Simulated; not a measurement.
# Bands by layer and vacuum level of trilayer T-ZrS2, part 3 of 3

Aim: the bands that angle-resolved photoemission would see on trilayer T-ZrS2, and the vacuum level.

DFT, LDA, plane-wave PAW, default files, scalar-relativistic.

So far, gap on the k-mesh (eV): step 2 (the crystal that the slab is cut from) 0.675.

### Step 4. Layer-resolved bands, DOS and potential (continued)

Broadened DOS, unweighted empty DOS against E, zero at the valence-band maximum; read off at these points:

E (eV), broadened DOS, unweighted empty DOS (states/eV/cell) and a bar:
```
    -0.95       0.00 
    -0.85       0.00 
    -0.75       0.00 
    -0.55       0.00 
    -0.45       0.00 
    -0.35       0.00 
    -0.25       0.00 
    -0.05       0.00 
     0.05       0.01 
     0.15       0.03 
     0.25       0.08 
     0.35       0.19 #
     0.55       0.72 ###
     0.65       1.17 ####
     0.75       1.73 ######
     0.85       2.34 ########
     0.95       2.94 ###########
     1.15       3.99 ##############
     1.25       4.46 ################
     1.35       4.91 ##################
     1.45       5.33 ###################
     1.65       5.70 #####################
     1.75       5.53 ####################
     1.85       5.18 ###################
     1.95       4.80 #################
     2.05       4.52 ################
     2.25       4.34 ################
     2.35       4.35 ################
     2.45       4.43 ################
     2.55       4.64 #################
     2.65       4.98 ##################
     2.85       5.80 #####################
     2.95       6.19 ######################
     3.05       6.58 ########################
     3.15       7.03 #########################
     3.35       8.01 #############################
     3.45       8.30 ##############################
     3.55       8.26 ##############################
```

The spectra weight each projected shell by its atomic cross section (Dirac–Hartree–Slater) and angular factor, for linear light with the analyser at 30° from the polarisation. Broadening, on top of any smearing of the DOS itself: a Gaussian of 0.1 eV and a Lorentzian of 0.05 eV plus 0 times the binding energy (full widths), Fermi edge at 300 K. Each atom is damped by exp[−depth/(λ cos θ)], θ = 0° from the normal, λ from the universal curve. Curves are cut 10 eV under the photon energy, above any shell that the free atom's threshold puts out of reach, or at the lower edge of the window: 10.5 eV at 21.2 eV, 28.9 eV at 100 eV, 28.9 eV at 400 eV, 28.9 eV at 1486.7 eV and 28.9 eV at 9251.7 eV. A star in tables and legends marks shells that hold the states left over by the projection (0.6 % of the filled ones), a stand-in for orbitals that the files don't project on. Dipole terms alone, which is rough above 3 keV; no background, satellites or final-state effects.

Share of each shell in the spectrum's area (%), by photon energy:

| shell | 21.2 eV | 100 eV | 400 eV | 1486.7 eV | 9251.7 eV |
| --- | --- | --- | --- | --- | --- |
| S 3s | 0.0 | 25.8 | 17.3 | 18.0 | 24.5 |
| S 3p | 53.6 | 62.4 | 27.4 | 9.1 | 1.7 |
| Zr 5s | 0.0 | 0.5 | 0.4 | 0.6 | 2.2 |
| Zr 4p | 0.0 | 9.7 | 42.0 | 65.6 | 70.4 |
| Zr 4d | 46.2 | 1.5 | 12.7 | 6.5 | 1.0 |

Cross sections used, in Mb an electron:

| shell | 21.2 eV | 100 eV | 400 eV | 1486.7 eV | 9251.7 eV |
| --- | --- | --- | --- | --- | --- |
| S 3s | - | 0.12 | 0.013 | 9.8e-4 | 1.0e-5 |
| S 3p | 1.1 | 0.13 | 0.0092 | 2.5e-4 | 5.0e-7 |
| Zr 5s | 0.033 | 0.016 | 0.0021 | 2.2e-4 | 5.6e-6 |
| Zr 4p | - | 0.067 | 0.022 | 0.0024 | 2.3e-5 |
| Zr 4d | 5.5 | 0.029 | 0.015 | 5.6e-4 | 8.7e-7 |

Regions along c: top from 19.5 to 25.7 Å, middle from 12.6 to 17.0 Å.

States with weight above 0.08 nearest the zero at K of the zone, within the window kept, -5.0 to 4.4 eV (levels that the program groups as degenerate share a row):

| E (eV) | weight, total | weight, top | weight, middle |
| --- | --- | --- | --- |
| -2.35 | 1.00 | 0.23 | 0.39 |
| -2.26 | 2.00 | 0.51 | 0.63 |
| -2.11 | 2.00 | 0.58 | 0.23 |
| -1.95 | 2.00 | 0.28 | 0.83 |
| -1.86 | 1.00 | 0.26 | 0.06 |
| -1.48 | 1.00 | 0.11 | 0.46 |
| 2.28 | 1.00 | 0.18 | 0.53 |
| 2.35 | 1.00 | 0.41 | 0.00 |
| 2.41 | 1.00 | 0.22 | 0.46 |
| 2.80 | 2.00 | 0.40 | 0.94 |

States with weight above 0.08 nearest the zero at Γ of the zone, within the window kept, -5.0 to 4.4 eV (levels that the program groups as degenerate share a row):

| E (eV) | weight, total | weight, top | weight, middle |
| --- | --- | --- | --- |
| -2.00 | 1.00 | 0.22 | 0.29 |
| -1.01 | 1.00 | 0.28 | 0.10 |
| -0.32 | 2.00 | 0.20 | 1.18 |
| -0.14 | 2.00 | 0.54 | 0.01 |
| -0.04 | 2.00 | 0.34 | 0.71 |
| -0.03 | 1.00 | 0.16 | 0.40 |
| 1.42 | 2.00 | 0.34 | 1.15 |
| 1.46 | 2.00 | 0.82 | 0.00 |
| 1.49 | 2.00 | 0.48 | 0.83 |
| 2.20 | 1.00 | 0.22 | 0.33 |

States with weight above 0.08 nearest the zero at M of the zone, within the window kept, -5.0 to 4.4 eV (levels that the program groups as degenerate share a row):

| E (eV) | weight, total | weight, top | weight, middle |
| --- | --- | --- | --- |
| -2.37 | 1.00 | 0.13 | 0.39 |
| -2.08 | 1.00 | 0.25 | 0.30 |
| -1.43 | 1.00 | 0.29 | 0.10 |
| -1.37 | 1.00 | 0.16 | 0.50 |
| -1.08 | 1.00 | 0.29 | 0.02 |
| -0.87 | 1.00 | 0.15 | 0.43 |
| -0.79 | 1.00 | 0.17 | 0.38 |
| 0.63 | 1.00 | 0.21 | 0.42 |
| 0.74 | 1.00 | 0.32 | 0.03 |
| 0.78 | 1.00 | 0.14 | 0.45 |

The largest force component on a free atom is 0.117 eV/Å. The relaxation held a dispersion term that this run leaves out, so the two needn't agree; the term doesn't enter the levels.

### Step 5. Constant-energy maps

Analysers record intensity over the zone at fixed energy, so the same weights are taken on a square grid of wave vectors.

File input.yaml:

```yaml
crystal:
  lattice:
    - [3.5567890712, -3.0e-10, 0.0]
    - [-1.7783945353, 3.0802696917, 0.0]
    - [0.0, 0.0, 29.61564]
  atoms:
    - { symbol: S, position: [0.3333333333, 0.6666666667, 0.7319085573] }
    - { symbol: Zr, position: [0.0, 0.0, 0.682787764] }
    - { symbol: S, position: [0.6666666667, 0.3333333333, 0.6334956312] }
    - { symbol: S, position: [0.3333333333, 0.6666666667, 0.549201626] }
    - { symbol: Zr, position: [0.0, 0.0, 0.5] }
    - { symbol: S, position: [0.6666666667, 0.3333333333, 0.450798374] }
    - { symbol: S, position: [0.3333333333, 0.6666666667, 0.3665043688] }
    - { symbol: Zr, position: [0.0, 0.0, 0.317212236] }
    - { symbol: S, position: [0.6666666667, 0.3333333333, 0.2680914427] }
kpoints:
  mp_grid: { grid: [12, 12, 1] }
scf:
  occupations: { method: fermi_dirac, width: 0.02 }
  n_extra_bands: 11
hamiltonian:
  xc: lda
  pseudopotentials: { kind: paw }
output:
  forces: true
  write_potential: true
  volumetric_format: []
  eigenstates:
    kpoints:
      - [0.2986262, -0.2567206, 0.0]
      - [0.3687636, -0.2917893, 0.0]
      - [0.4389009, -0.326858, 0.0]
      - [-0.4909617, -0.3619267, 0.0]
      - [-0.4208243, -0.3969954, 0.0]
      - [-0.3506869, -0.4320641, 0.0]
      # [... 115 more points ...]
      - [-0.0701374, 0.0350687, 0.0]
      - [0.0, 0.0, 0.0]
    e_range: [-3.0, 1.5]
    unfold:
      supercell_matrix: [[1, 0, 0], [0, 1, 0], [0, 0, 1]]
      layers:
        axis: 3
        edges: [0.133028, 0.341859, 0.426232, 0.573768, 0.658141, 0.866971]
```

Command:

```
$ dft run input.yaml --threads 4 --pin off --max-ram 12288MiB --backend cpu --events-out ev --progress --plain --runs-dir out
```

Numbers of over 12 decimals in the logs are rounded to 6 here.

What it wrote:

```text
[...]
Crystal: 9 atoms, lattice volume = 324.465 Å³
Basis set: ecut = 420 eV, 6273 PW (Γ)
Bands: 47, of which v1, the nominal top of the filled ones, is band 36 counted from 1 (35 counted from 0)
Symmetry: 12 space group operations
[...]
k-points: 19 of 144
[...]
SCF iter   1: F=—  HF=-17463.611744 eV  |F-HF|=—  |Δ(HF+E_count)|=         —  Δρ=4.87e-3  dr2=1.21e-1  ethr=1.77e-3  ⟨swp⟩=7.4  Hψ=3959  notcnv=0  defer=1
[...]
SCF iter   8: F=-17463.596165 eV  HF=-17463.596165 eV  |F-HF|=1.56e-8  |Δ(HF+E_count)|=   4.44e-7  Δρ=3.43e-6  dr2=5.71e-8  ethr=1.39e-10  ⟨swp⟩=17.1  Hψ=7635  notcnv=0
SCF 1 converged in 8 iterations: F = -17463.596165 eV  dr2 = 5.71e-8
[...]
SCF converged after 8 iterations
Free energy (F): -17463.596165 eV
[...]
Internal energy: -17463.596165 eV  (E = F + TS)
E sigma→0 (E₀):  -17463.596165 eV
Fermi energy:    2.315200 eV
[...]
--- Forces (eV/Å), atoms counted from 1 ---
  atom   1  S     -0.00000000     0.00000000     0.11726029
  atom   2  Zr    -0.00000000    -0.00000000     0.10242941
  atom   3  S      0.00000000    -0.00000000     0.02415931
  atom   4  S     -0.00000000     0.00000000     0.00224903
  atom   5  Zr    -0.00000000     0.00000000     0.00000000
  atom   6  S      0.00000000    -0.00000000    -0.00224903
  atom   7  S     -0.00000000     0.00000000    -0.02415931
  atom   8  Zr     0.00000000     0.00000000    -0.10242941
  atom   9  S      0.00000000    -0.00000000    -0.11726029
  max |Σ_I F_I| component: 1.79e-17 eV/Å
--- Band table (eV; the first three rows and the last of 19) ---
  k-point 0: bands = [... 32 lower, 1.8486, 1.9567, 1.9567, 1.9674, 3.4146, 3.4146, 3.4577, 3.4577, ... 7 higher]
  k-point 1: bands = [... 32 lower, 1.4629, 1.6113, 1.7394, 1.9938, 3.4689, 3.5267, 3.5664, 3.6943, ... 7 higher]
  k-point 2: bands = [... 32 lower, 1.2087, 1.3544, 1.3977, 1.8565, 3.3724, 3.4210, 3.4320, 4.2564, ... 7 higher]
  k-point 18: bands = [... 32 lower, 0.0487, 0.0487, 0.1378, 0.5127, 4.2725, 4.3460, 4.4053, 4.7955, ... 7 higher]
```

It took 23 s on 4 threads of Intel Xeon Platinum 8488C (Sapphire Rapids), shared host; peak memory 1.4 GiB; 88 s of CPU time.

A(k, E = -0.30 eV), top over kx and ky. Zero: valence-band maximum; centre [0, 0, 0]; axes [1, 0, 0], [0, 1, 0].

Ten even steps from '_' (0.01 eV⁻¹) to '@' (2.66 eV⁻¹):
```
__________________________________________
__________________________________________
__________________________________________
__________________________________________
__________________________________________
__________________________________________
____________________::____________________
________________::..__..::________________
______________--____..____--______________
______________..__++@@++__..______________
______________..__**++**__..______________
______________..__++@@++__..______________
______________--____..____--______________
________________::..__..::________________
____________________::____________________
__________________________________________
__________________________________________
__________________________________________
__________________________________________
__________________________________________
__________________________________________
```
Columns: kx (Å⁻¹) from -1.24 to 1.24; rows upwards: ky (Å⁻¹) from -1.24 to 1.24.

A(k, E = -0.80 eV), top over kx and ky. Zero: valence-band maximum; centre [0, 0, 0]; axes [1, 0, 0], [0, 1, 0].

Values in eV⁻¹, 12 rows by 16 columns, each cell a mean:
```
0.75 0.35 0.11 0.03 0.03 0.03 0.20 0.92 0.92 0.20 0.03 0.03 0.03 0.11 0.35 0.75
1.00 0.57 0.06 0.03 0.02 0.03 0.14 0.88 0.88 0.14 0.03 0.02 0.03 0.06 0.57 1.00
0.57 0.45 0.32 0.07 0.04 0.06 0.28 0.53 0.53 0.28 0.06 0.04 0.07 0.32 0.45 0.57
0.70 0.94 1.18 0.79 0.46 0.73 0.85 0.55 0.55 0.85 0.73 0.46 0.79 1.18 0.94 0.70
0.06 0.09 0.35 0.85 0.47 0.83 0.92 1.08 1.08 0.92 0.83 0.47 0.85 0.35 0.09 0.06
0.02 0.03 0.05 0.49 1.00 0.89 1.02 0.93 0.93 1.02 0.89 1.00 0.49 0.05 0.03 0.02
0.02 0.03 0.05 0.49 1.00 0.89 1.02 0.93 0.93 1.02 0.89 1.00 0.49 0.05 0.03 0.02
0.06 0.09 0.35 0.85 0.47 0.83 0.92 1.08 1.08 0.92 0.83 0.47 0.85 0.35 0.09 0.06
0.70 0.94 1.18 0.79 0.46 0.73 0.85 0.55 0.55 0.85 0.73 0.46 0.79 1.18 0.94 0.70
0.57 0.45 0.32 0.07 0.04 0.06 0.28 0.53 0.53 0.28 0.06 0.04 0.07 0.32 0.45 0.57
1.00 0.57 0.06 0.03 0.02 0.03 0.14 0.88 0.88 0.14 0.03 0.02 0.03 0.06 0.57 1.00
0.75 0.35 0.11 0.03 0.03 0.03 0.20 0.92 0.92 0.20 0.03 0.03 0.03 0.11 0.35 0.75
```
Columns: kx (Å⁻¹) from -1.24 to 1.24; rows upwards: ky (Å⁻¹) from -1.24 to 1.24.

Levels are drawn here with a half width of 0.05 eV, so heights of A(k,E) don't compare between steps with other widths.

In the map at -0.30 eV the intensity peaks 0.12 Å⁻¹ from the map's centre (the map runs past the first zone), and 3 % of the points pass 30 % of that peak; the grid step of 0.12 Å⁻¹ is coarse against sharp contours.

### Step 6. Outcome

```
ionisation potential                                                         : 6.32 eV
electron affinity (Kohn–Sham)                                                : 5.70 eV
Zr 4d centre of the filled part above −10 eV, from the plotted curve, middle : -2.88 eV
```

The valence top of trilayer T-ZrS2 lies 6.32 eV below the vacuum and the lowest empty level 5.70 eV. The gap on the path is indirect, from a point between K and Γ to M. At 21.2 eV the valence spectrum has its highest listed peaks within 10.1 eV at 0.9 eV (S 3p), 1.3 eV (S 3p), 2.7 eV (Zr 4d), 3.6 eV (Zr 4d) and 4.3 eV (Zr 4d). At 1486.7 eV the valence spectrum has its highest listed peaks within 13 eV at 2.7 eV (mixed, Zr 4d leading), 11.5 eV (S 3s) and 11.8 eV (S 3s), and the deeper Zr 4p line at 26.8 eV is higher still (without the spin–orbit splitting that a measurement shows). The shell named is the one with most of the intensity, cross sections included, not always the one with most states there. The affinity uses the Kohn–Sham gap, which is too small, so the true affinity is lower and the true ionisation potential usually higher.

[Logs are printed without paths, hosts, clocks, repeated set-up lines and the standing remarks that a program may print on its own settings, such as how far it seeks lower states.]

[Hosts, paths, dates, database ids (printed as entryN), source tags and the programs' standing remarks are cut or masked in the printed files.]

[Maps of the electrostatic potential energy from the program leave out the sawtooth potential of an applied field or a dipole correction, so their vacuum need not be flat; work functions include it.]
